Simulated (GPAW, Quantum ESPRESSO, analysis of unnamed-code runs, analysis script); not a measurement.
## Where C_Al puts its levels in AlP (F-43m) (Quantum ESPRESSO)

The cell holds 54 atoms: 26 Al, 27 P and 1 C. Cell: a = 11.598 Å, b = 11.598 Å, c = 11.598 Å, α = 60.0°, β = 60.0°, γ = 60.0°. It derives from AlP (space group F-43m). Nearest the centre at fractional (0.333, 0.667, 0.667): C35 at 0.01 Å, P36 at 1.99 Å, P30 at 2.01 Å, P34 at 2.02 Å, P18 at 2.02 Å, Al53 at 3.78 Å, Al47 at 3.78 Å, Al31 at 3.78 Å.

| Property | Result |
| --- | --- |
| method | Quantum ESPRESSO plane-wave DFT, PBEsol, GBRV 1.5 PBEsol potentials; relaxation of all atoms of a defect supercell (and 4 further levels or steps) |
| program | Quantum ESPRESSO 7.5 and analysis script |
| settings of one run | k points one point (1/4, 1/4, 1/4), cutoff 544.228 eV, 113 bands, valence Al: 3.0, C: 4.0, P: 5.0 e, potential kinds Al: us, C: us, P: us, pp set GBRV 1.5 PBEsol, ecut scale 0.9, cell from relaxed with Quantum ESPRESSO at this level in an earlier run |
| cost | 4 runs, 57 min in all on 4 MPI ranks of Arm Neoverse V1, shared host (the runs of this entry) |
| notes | The program’s warnings: negative rho and the system is metallic, specify occupations. What this leaves open: PBEsol makes the gap too small and tends to spread out bound carriers; force components of up to 0.14 eV/Å remain in a run at the final settings. |
| gap of the host | 1.45 eV |
| level (plus 1/0) | 0.96 eV above the valence top |
| formation energy at charge plus 1, Fermi level at the valence top, the exchanged atoms from their elements | 4.01 eV |
| formation energy at charge 0, Fermi level at the valence top, the exchanged atoms from their elements | 4.97 eV |

With Quantum ESPRESSO, C_Al has (+1/0) at 0.96 eV above the valence top, in a gap of 1.45 eV (charges 0 to +1 were run). The largest correction, 0.166 eV at charge +1, is 0.186 eV from the point charge and -0.020 eV from the shift.

[Hosts, paths, dates, database ids (printed as entryN), source tags and the programs' standing remarks are cut or masked in the printed files.]
